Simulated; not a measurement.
## Cs2AgBiBr6 (Fm-3m): G0W0 against the exchange fraction of its start

Wanted: the sensitivity of G0W0 for Cs2AgBiBr6 (Fm-3m) to the exact-exchange fraction.

Main program and level: unnamed code; G0W0 on a series of starts, plane waves, PAW.

**The experiments to reproduce.**

- Gap 2.3 eV: optical gap from Tauc plot, spherical microflowers; UV-Vis absorption, Tauc plot; powder (spherical microflowers collected from the supernatant, minor side phases) (“Highly-stable, eco-friendly and selective Cs2AgBiBr6 perovskite-based ozone sensor”, 2024, arxiv:2411.18228).

- Gap 2.1 eV: indirect gap from Tauc plot of optical absorption, Ag:Bi = 1.20:1 in precursor; UV-visible absorption, Tauc plot; 300 K; bulk crystal (hydrothermal single crystal grown in Ag excess, about 500 um thick) (“Highly ordered lead-free double perovskite halides by design”, 2020, arxiv:2006.15818).

- Gap 2.05 eV: optical gap from Tauc plot, microsheets; UV-Vis absorption, Tauc plot; powder (ligand-free microsheets precipitated at room temperature, minor AgBr and Cs3Bi2Br9 side phases) (“Highly-stable, eco-friendly and selective Cs2AgBiBr6 perovskite-based ozone sensor”, 2024, arxiv:2411.18228).

- Gap 2.12 eV: indirect gap from Tauc plot of optical absorption, Ag:Bi = 1.15:1 in precursor; UV-visible absorption, Tauc plot; 300 K; bulk crystal (hydrothermal single crystal grown in Ag excess, about 500 um thick) (“Highly ordered lead-free double perovskite halides by design”, 2020, arxiv:2006.15818).

- Gap 2.18 eV: indirect optical gap from Tauc plot, pristine; UV-vis absorption, Tauc plot; film (pristine spin-coated film, about 140 nm) (“Hydrogenated Cs2AgBiBr6 for significantly improved efficiency of lead-free inorganic double perovskite solar cell”, 2022, pmc:9192601).

This is a selection; 4 further reports are not listed.

This is a report of a sequence of runs, with most program output left out.

In doubt: one-shot GW on d or f shells is unsure, so the values of those runs are not to be relied on; masses and optical values from hybrid runs of this build are listed as unsure, which bears on the screening that GW takes from such a start.

## (1) The structure

It takes space group Fm-3m (No. 225, cubic). Conventional cell: a = 11.488 Å, b = 11.488 Å, c = 11.488 Å, α = 90.00°, β = 90.00°, γ = 90.00°. Cs has 12 Br at 4.06 Å nearest. Nearest to Ag lie 6 Br at 2.86 Å. Nearest to Bi lie 6 Br at 2.88 Å. Nearest to Br lie 1 Ag at 2.86 Å and 1 Bi at 2.88 Å and 4 Cs at 4.06 Å. Farther neighbours and most contacts between anions are not listed.

Coordinates:

```cif
data_structure
_symmetry_space_group_name_H-M 'P 1'
_symmetry_Int_Tables_number 1
_cell_length_a 8.1235
_cell_length_b 8.1235
_cell_length_c 8.1235
_cell_angle_alpha 60.000
_cell_angle_beta 60.000
_cell_angle_gamma 60.000
_cell_volume 379.06
loop_
_atom_site_label
_atom_site_type_symbol
_atom_site_fract_x
_atom_site_fract_y
_atom_site_fract_z
_atom_site_occupancy
Cs1 Cs 0.75000 0.75000 0.75000 1
Cs2 Cs 0.25000 0.25000 0.25000 1
Ag3 Ag 0.50000 0.50000 0.50000 1
Bi4 Bi 0.00000 0.00000 0.00000 1
Br5 Br 0.74919 0.25081 0.25081 1
Br6 Br 0.25081 0.25081 0.74919 1
Br7 Br 0.25081 0.74919 0.74919 1
Br8 Br 0.25081 0.74919 0.25081 1
Br9 Br 0.74919 0.25081 0.74919 1
Br10 Br 0.74919 0.74919 0.25081 1
```

The cell and positions are those that the Materials Project relaxed with its own functionals (PBE, PBE+U or r2SCAN), kept fixed. Spin-orbit coupling is left out unless a step names it.

## (2) Start PBE

G0W0 replaces the xc potential by the self-energy, built once from these orbitals. Only a window of levels is corrected, while the sums run over the empty bands that the input names. This step takes PAW set soft_1 files.

This step: G0W0 on PBE, plane waves, PAW; PAW set soft_1.

input.yaml reads:

```yaml
crystal:
  lattice:
    - [0.0, 5.744148, 5.744148]
    - [5.744148, 0.0, 5.744148]
    - [5.744148, 5.744148, 0.0]
  atoms:
    - { symbol: Cs, position: [0.75, 0.75, 0.75] }
    - { symbol: Cs, position: [0.25, 0.25, 0.25] }
    - { symbol: Ag, position: [0.5, 0.5, 0.5] }
    - { symbol: Bi, position: [0.0, 0.0, 0.0] }
    - { symbol: Br, position: [0.749194, 0.250806, 0.250806] }
    - { symbol: Br, position: [0.250806, 0.250806, 0.749194] }
    - { symbol: Br, position: [0.250806, 0.749194, 0.749194] }
    - { symbol: Br, position: [0.250806, 0.749194, 0.250806] }
    - { symbol: Br, position: [0.749194, 0.250806, 0.749194] }
    - { symbol: Br, position: [0.749194, 0.749194, 0.250806] }
kpoints:
  mp_grid: { grid: [2, 2, 2] }
hamiltonian:
  xc: pbe
  pseudopotentials: { kind: paw, paw: { folder: soft_1 } }
scf:
  occupations: { method: fixed }
gw:
  n_empty_bands: 993
  ecut_chi: 110.0
  qp_bands: [v3, c3]
  qp_kpoints: band_edges
  screening: { model: contour_deformation }
```

Run with:

```sh
dft run input.yaml --threads 2 --pin off --max-ram 92160MiB --backend cuda --events-out ev --progress --plain --runs-dir out --devices 1 --max-vram 13GiB
```

Run time: 18 s. Hardware: 1 × NVIDIA H100 80GB HBM3 (shared by 6 runs) with 2 threads of AMD EPYC 7R13 (Zen 3), shared host; peak memory 2.2 GiB.

Numbers from this step:

```
bands summed                                 : 1040
RPA ε∞ on this mesh (eigenvalues)            : 5.520, 5.520, 5.520
plane waves in the screening matrix          : 965
q-points in the mesh                         : 8
G0W0 gap on the mesh                         : 2.309 eV
k of the valence top                         : 0, -0.5, -0.5
k of the conduction bottom                   : 0, 0, -0.5
starting gap on the mesh                     : 1.313 eV
Z at the valence top                         : 0.7464
Z at the conduction bottom                   : 0.7754
least direct G0W0 gap on the computed points : 3.627 eV
```

The gap on the mesh goes from 1.31 eV to 2.31 eV, a correction of +1.00 eV. Between the two edge states, bare exchange in place of the xc potential would open the gap by 6.87 eV, and correlation takes back 5.88 eV.

## (3) Start PBE with 5 % exact exchange

The share of exact exchange in the start is moved, to follow start and result together. These starts are built on PBE, whatever the semilocal base run was.

This step: G0W0 on PBE with a share 0.05 of exact exchange, plane waves, PAW; PAW set soft_1.

Edit input.yaml of step 2 so:

```diff
@@ -19,3 +19,3 @@
 hamiltonian:
-  xc: pbe
+  xc: { exchange: pbe, correlation: pbe, exx: { coeff: 0.05 } }
   pseudopotentials: { kind: paw, paw: { folder: soft_1 } }
```

It took 77 s on 1 × NVIDIA H100 80GB HBM3 (shared by 6 runs) with 2 threads; peak memory 2.3 GiB; 97 s of CPU time.

Numbers from this step:

```yaml
bands_summed: 1040
rpa_eps_infinity_on_this_mesh_eigenvalues: 4.963, 4.963, 4.963
plane_waves_in_the_screening_matrix: 965
q_points_in_the_mesh: 8
g0w0_gap_on_the_mesh: 2.477 eV
k_of_the_valence_top: 0, -0.5, -0.5
k_of_the_conduction_bottom: 0, 0, -0.5
starting_gap_on_the_mesh: 1.619 eV
z_at_the_valence_top: 0.7600
z_at_the_conduction_bottom: 0.7871
least_direct_g0w0_gap_on_the_computed_points: 3.834 eV
```

Against the run with 2×2×2 mesh, 993 empty bands, screening to 110 eV, PAW set soft_1 files on PBE, the gap moves by +0.17 eV, while the start moved by +0.31 eV.

## (4) Start PBE with 40 % exact exchange

This step: G0W0 on PBE with a share 0.4 of exact exchange, plane waves, PAW; PAW set soft_1.

Edit input.yaml of step 3 so:

```diff
@@ -19,3 +19,3 @@
 hamiltonian:
-  xc: { exchange: pbe, correlation: pbe, exx: { coeff: 0.05 } }
+  xc: { exchange: pbe, correlation: pbe, exx: { coeff: 0.4 } }
   pseudopotentials: { kind: paw, paw: { folder: soft_1 } }
```

It took 92 s on 1 × NVIDIA H100 80GB HBM3 (shared by 6 runs) with 2 threads; peak memory 2.3 GiB.

Numbers from this step:

* bands summed: 1040
* RPA ε∞ on this mesh (eigenvalues): 3.074, 3.074, 3.074
* plane waves in the screening matrix: 965
* G0W0 gap on the mesh: 3.492 eV
* k of the valence top: 0, -0.5, -0.5
* k of the conduction bottom: 0, 0, -0.5
* starting gap on the mesh: 3.889 eV
* least direct G0W0 gap on the computed points: 4.841 eV

Against the run with 2×2×2 mesh, 993 empty bands, screening to 110 eV, PAW set soft_1 files on PBE with 5 % exact exchange, the gap moves by +1.02 eV, while the start moved by +2.27 eV.

## (5) Start PBE with 50 % exact exchange

This step: G0W0 on PBE with a share 0.5 of exact exchange, plane waves, PAW; PAW set soft_1.

Edit input.yaml of step 4 so:

```diff
@@ -19,3 +19,3 @@
 hamiltonian:
-  xc: { exchange: pbe, correlation: pbe, exx: { coeff: 0.4 } }
+  xc: { exchange: pbe, correlation: pbe, exx: { coeff: 0.5 } }
   pseudopotentials: { kind: paw, paw: { folder: soft_1 } }
```

The job ended after 1.8 min (1 × NVIDIA H100 80GB HBM3 (shared by 6 runs) with 2 threads; peak memory 2.3 GiB; 2.2 min of CPU time).

Numbers from this step:

- bands summed: 1040
- RPA ε∞ on this mesh (eigenvalues): 2.821, 2.821, 2.821
- plane waves in the screening matrix: 965
- G0W0 gap on the mesh: 3.743 eV
- k of the valence top: 0, -0.5, -0.5
- k of the conduction bottom: 0, 0, -0.5
- starting gap on the mesh: 4.571 eV
- least direct G0W0 gap on the computed points: 5.079 eV

Against the run with 2×2×2 mesh, 993 empty bands, screening to 110 eV, PAW set soft_1 files on PBE with 40 % exact exchange, the gap moves by +0.25 eV, while the start moved by +0.68 eV.

## (6) Start PBE with 60 % exact exchange

This step: G0W0 on PBE with a share 0.6 of exact exchange, plane waves, PAW; PAW set soft_1.

Edit input.yaml of step 5 so:

```diff
@@ -19,3 +19,3 @@
 hamiltonian:
-  xc: { exchange: pbe, correlation: pbe, exx: { coeff: 0.5 } }
+  xc: { exchange: pbe, correlation: pbe, exx: { coeff: 0.6 } }
   pseudopotentials: { kind: paw, paw: { folder: soft_1 } }
```

It took 95 s on 1 × NVIDIA H100 80GB HBM3 (shared by 6 runs) with 2 threads; peak memory 2.3 GiB.

This step gave:

```yaml
bands_summed: 1040
rpa_eps_infinity_on_this_mesh_eigenvalues: 2.622, 2.622, 2.622
plane_waves_in_the_screening_matrix: 965
g0w0_gap_on_the_mesh: 3.980 eV
k_of_the_valence_top: 0, -0.5, -0.5
k_of_the_conduction_bottom: 0, 0, -0.5
starting_gap_on_the_mesh: 5.264 eV
least_direct_g0w0_gap_on_the_computed_points: 5.301 eV
```

Against the run with 2×2×2 mesh, 993 empty bands, screening to 110 eV, PAW set soft_1 files on PBE with 50 % exact exchange, the gap moves by +0.24 eV, while the start moved by +0.69 eV.

## (7) Start PBE with 90 % exact exchange

This step: G0W0 on PBE with a share 0.9 of exact exchange, plane waves, PAW; PAW set soft_1.

Edit input.yaml of step 6 so:

```diff
@@ -19,3 +19,3 @@
 hamiltonian:
-  xc: { exchange: pbe, correlation: pbe, exx: { coeff: 0.6 } }
+  xc: { exchange: pbe, correlation: pbe, exx: { coeff: 0.9 } }
   pseudopotentials: { kind: paw, paw: { folder: soft_1 } }
```

The job ended after 1.7 min (1 × NVIDIA H100 80GB HBM3 (shared by 6 runs) with 2 threads; peak memory 2.4 GiB).

This step gave:

- bands summed: 1040
- RPA ε∞ on this mesh (eigenvalues): 2.225, 2.225, 2.225
- plane waves in the screening matrix: 965
- G0W0 gap on the mesh: 4.619 eV
- k of the valence top: 0, -0.5, -0.5
- k of the conduction bottom: 0, 0, -0.5
- starting gap on the mesh: 7.403 eV
- least direct G0W0 gap on the computed points: 5.888 eV

Against the run with 2×2×2 mesh, 993 empty bands, screening to 110 eV, PAW set soft_1 files on PBE with 60 % exact exchange, the gap moves by +0.64 eV, while the start moved by +2.14 eV.

## (8) Start Hartree-Fock

This step: G0W0 on Hartree-Fock, plane waves, PAW; PAW set soft_1.

Edit input.yaml of step 7 so:

```diff
@@ -19,3 +19,3 @@
 hamiltonian:
-  xc: { exchange: pbe, correlation: pbe, exx: { coeff: 0.9 } }
+  xc: hf
   pseudopotentials: { kind: paw, paw: { folder: soft_1 } }
```

Elapsed: 1.7 min, on 1 × NVIDIA H100 80GB HBM3 (shared by 6 runs) with 2 threads; peak memory 2.4 GiB.

Numbers from this step:

```
bands summed                                 : 1040
RPA ε∞ on this mesh (eigenvalues)            : 2.134, 2.134, 2.134
plane waves in the screening matrix          : 965
G0W0 gap on the mesh                         : 4.810 eV
k of the valence top                         : 0, -0.5, -0.5
k of the conduction bottom                   : 0, 0, -0.5
starting gap on the mesh                     : 8.214 eV
least direct G0W0 gap on the computed points : 6.042 eV
```

Against the run with 2×2×2 mesh, 993 empty bands, screening to 110 eV, PAW set soft_1 files on PBE with 90 % exact exchange, the gap moves by +0.19 eV, while the start moved by +0.81 eV.

## (9) The series

All with 2×2×2 mesh, 993 empty bands, screening to 110 eV, PAW set soft_1 files. The hybrids mix exact exchange into PBE; the row at zero is PBE, and that at one is Hartree-Fock, without correlation. Times are wall times on 1 × NVIDIA H100 80GB HBM3 (shared by 6 runs) with 2 threads of AMD EPYC 7R13 (Zen 3), shared host, good to a factor of about two.

| exact-exchange fraction | starting gap (eV) | G0W0 gap (eV) | shift (eV) | mean RPA ε∞ | time |
| --- | --- | --- | --- | --- | --- |
| 0 | 1.31 | 2.31 | +1.00 | 5.52 | 18 s |
| 0.05 | 1.62 | 2.48 | +0.86 | 4.96 | 77 s |
| 0.4 | 3.89 | 3.49 | −0.40 | 3.07 | 92 s |
| 0.5 | 4.57 | 3.74 | −0.83 | 2.82 | 1.8 min |
| 0.6 | 5.26 | 3.98 | −1.28 | 2.62 | 95 s |
| 0.9 | 7.40 | 4.62 | −2.78 | 2.22 | 1.7 min |
| 1 | 8.21 | 4.81 | −3.40 | 2.13 | 1.7 min |

How the two edges are built up, in eV (the quasiparticle level is the starting level plus Σx plus Σc less Vxc):

| run | edge | start | Σx | Σc | Vxc | Z | QP |
| --- | --- | --- | --- | --- | --- | --- | --- |
| PBE | valence top | 3.59 | -24.23 | 2.43 | -21.13 | 0.75 | 2.93 |
| PBE | conduction bottom | 4.90 | -9.58 | -3.45 | -13.36 | 0.78 | 5.24 |
| Hartree-Fock | valence top | 0.71 | -21.42 | 1.01 | -21.34 | 0.89 | 1.63 |
| Hartree-Fock | conduction bottom | 8.92 | -8.39 | -2.54 | -8.46 | 0.90 | 6.45 |

For a hybrid start, Vxc holds its share of exact exchange.

## (10) Summary of results

```
PBE                          : start 1.31 eV, G0W0 2.31 eV
PBE with 5 % exact exchange  : start 1.62 eV, G0W0 2.48 eV
PBE with 40 % exact exchange : start 3.89 eV, G0W0 3.49 eV
PBE with 50 % exact exchange : start 4.57 eV, G0W0 3.74 eV
PBE with 60 % exact exchange : start 5.26 eV, G0W0 3.98 eV
PBE with 90 % exact exchange : start 7.40 eV, G0W0 4.62 eV
Hartree-Fock                 : start 8.21 eV, G0W0 4.81 eV
known limits                 : not at the basis limit; d shell near the gap, gap tends to lie low; no spin-orbit coupling; coarse k mesh
```

**Reading.** From 0 to 1 the starting gap changes by +6.90 eV and the G0W0 gap by +2.50 eV, while the mean ε∞ goes from 5.52 to 2.13. Against experiment, by G0W0@PBE: the gap of 2.31 eV lies +0.01 eV from the measured 2.3 eV (optical, 2024); the gap of 2.31 eV lies +0.21 eV from the measured 2.1 eV (indirect, 300 K, 2020); the gap of 2.31 eV lies +0.26 eV from the measured 2.05 eV (optical, 2024); the gap of 2.31 eV lies +0.19 eV from the measured 2.12 eV (indirect, 300 K, 2020); the gap of 2.31 eV lies +0.13 eV from the measured 2.18 eV (indirect, 2022). An exciton line or allowed optical edge lies below the quasiparticle gap by the binding energy; a forbidden edge can push the onset above it. The fundamental gap at the top of the series is 4.81 eV. These are gaps on a coarse mesh. The calculation has static nuclei and no excitons; a measured gap holds zero-point and thermal motion, which mostly lowers it. With atoms this heavy the missing spin-orbit coupling can matter too. Bands and cutoff are finite, so the gap is not at the basis limit. The miss can reach some tenths of an eV and take either sign; the mesh is an error of its own. The 2×2×2 mesh is coarse for this cell (its supercell is 16 Å along the shortest edge). The RPA ε∞ on it, from the PBE start, is 5.52; such meshes misread the long-range screening, most where the gap is narrow. The program warns that the mesh is coarse for exact exchange, which bears on the hybrid start's gap. Where an edge is built on 6p states of lead, bismuth or thallium, scalar-relativistic gaps usually stand too wide, by a few tenths to over one eV. A d shell, filled or nearly so, lies near the gap. One-shot GW converges very slowly in bands there, not always from below, and on a semilocal start the gap tends to come out low; starts rich in exact exchange can overshoot instead.

[Paths, hosts, dates, memory and timing lines, banners, echoed tables and standing remarks are left out of the program output.]

[Logs are printed without paths, hosts, clocks, repeated set-up lines and the standing remarks that a program may print on its own settings, such as how far it seeks lower states.]

[Runs of the session that timed out or met a known fault of the program may be left out.]

[Cells called generated may have been cut or substituted from an entry of the Crystallography Open Database or the Materials Project.]

[Hosts, paths, dates, database ids (printed as entryN), source tags and the programs' standing remarks are cut or masked in the printed files.]
